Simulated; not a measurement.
Computed results, one entry a study.

## KBr (Fm-3m): from the cell to its phonons

The structure is cubic, space group Fm-3m (No. 225). Conventional cell: a = 6.706 Å, b = 6.706 Å, c = 6.706 Å, α = 90.00°, β = 90.00°, γ = 90.00°. Nearest to K lie 6 Br at 3.35 Å. Nearest to Br lie 6 K at 3.35 Å. Farther neighbours and most contacts between anions are not listed.

- method: DFT PBE, scalar-relativistic, plane waves, PAW
- program: unnamed code
- settings of one run: cutoff 420 eV, 6×6×6 k-mesh, fixed occupations
- cost: 3 runs, 5.6 s in all on 4 threads of Arm Neoverse V2, shared host (the runs of this entry)
- notes: With the macroscopic field of the longitudinal modes the top of the zone-centre spectrum lies at 151 cm⁻¹, against 100 cm⁻¹ without it. These are harmonic frequencies at zero temperature: anharmonic shifts, linewidths and thermal expansion are left out.
- space group after relaxation (within 0.01 Å): Fm-3m
- volume per atom: 37.7 Å³
- gap on the k-mesh: 4.31 eV
- highest optical mode at the zone centre (no LO-TO term): 100 cm⁻¹
- top of the zone-centre spectrum with the field: 151 cm⁻¹
- lowest optical zone-centre mode: 100 cm⁻¹
- mean high-frequency dielectric constant: 2.50
- mean static dielectric constant: 5.69
- largest Born charge (third of the trace): 1.14 e
- imaginary modes at Γ (the only wavevector solved): none

The structure is stable against zone-centre distortions, since no mode there is imaginary; other wavevectors were not solved, so zone-boundary instabilities are untested. Without the field, the optical modes at Γ form one degenerate level at 100 cm⁻¹.

[Hosts, paths, dates, database ids (printed as entryN), source tags and the programs' standing remarks are cut or masked in the printed files.]
